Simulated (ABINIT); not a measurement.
Planning a run of ABINIT 10.8.3 on CsHgF3 (Pm-3m). The input:

```
acell 3*1.0 Angstrom
rprim 
  4.570000000000 0.000000000000 0.000000000000
  0.000000000000 4.570000000000 0.000000000000
  0.000000000000 0.000000000000 4.570000000000
ntypat 3
znucl 55 80 9
natom 5
typat 1 2 3 3 3
xred 
  0.000000000000 0.000000000000 0.000000000000
  0.500000000000 0.500000000000 0.500000000000
  0.000000000000 0.500000000000 0.500000000000
  0.500000000000 0.000000000000 0.500000000000
  0.500000000000 0.500000000000 0.000000000000
pp_dirpath "pseudos"
pseudos "Cs.upf, Hg.upf, F.upf"
ecut 36
ngkpt 2 2 2
nshiftk 1
shiftk 0 0 0
kptopt 1
chksymbreak 0
iscf -2
irdden 1
istwfk *1
nband 96
nbdbuf 8
tolwfr 1e-09
nstep 60
prtvol 0
indata_prefix "in"
outdata_prefix "out"
tmpdata_prefix "tmp"
```

```sh
OMP_NUM_THREADS=2 mpirun -n 4 abinit run.abi > log
```

How long will it take on 4 MPI ranks of Arm Neoverse N1, shared host, and how much memory?

It took 41 s; on shared hardware allow 20 s to 81 s. Peak host memory was 0.34 GiB.

[Paths, hosts, dates, memory and timing lines, banners, echoed tables and standing remarks are left out of the program output.]

[Logs are printed without paths, hosts, clocks, repeated set-up lines and the standing remarks that a program may print on its own settings, such as how far it seeks lower states.]

[Runs of the session that timed out or met a known fault of the program may be left out.]

[Hosts, paths, dates, database ids (printed as entryN), source tags and the programs' standing remarks are cut or masked in the printed files.]

[G0W0 gaps are taken among the corrected bands and points alone; a level outside them can change the order at an edge.]

[Where the unnamed code stands beside ABINIT at settings called matched, ABINIT's density can come from a denser mesh and the files from another edition; pairs whose starting gaps differed by over 0.03 eV were left out, so agreement reads better than it is.]
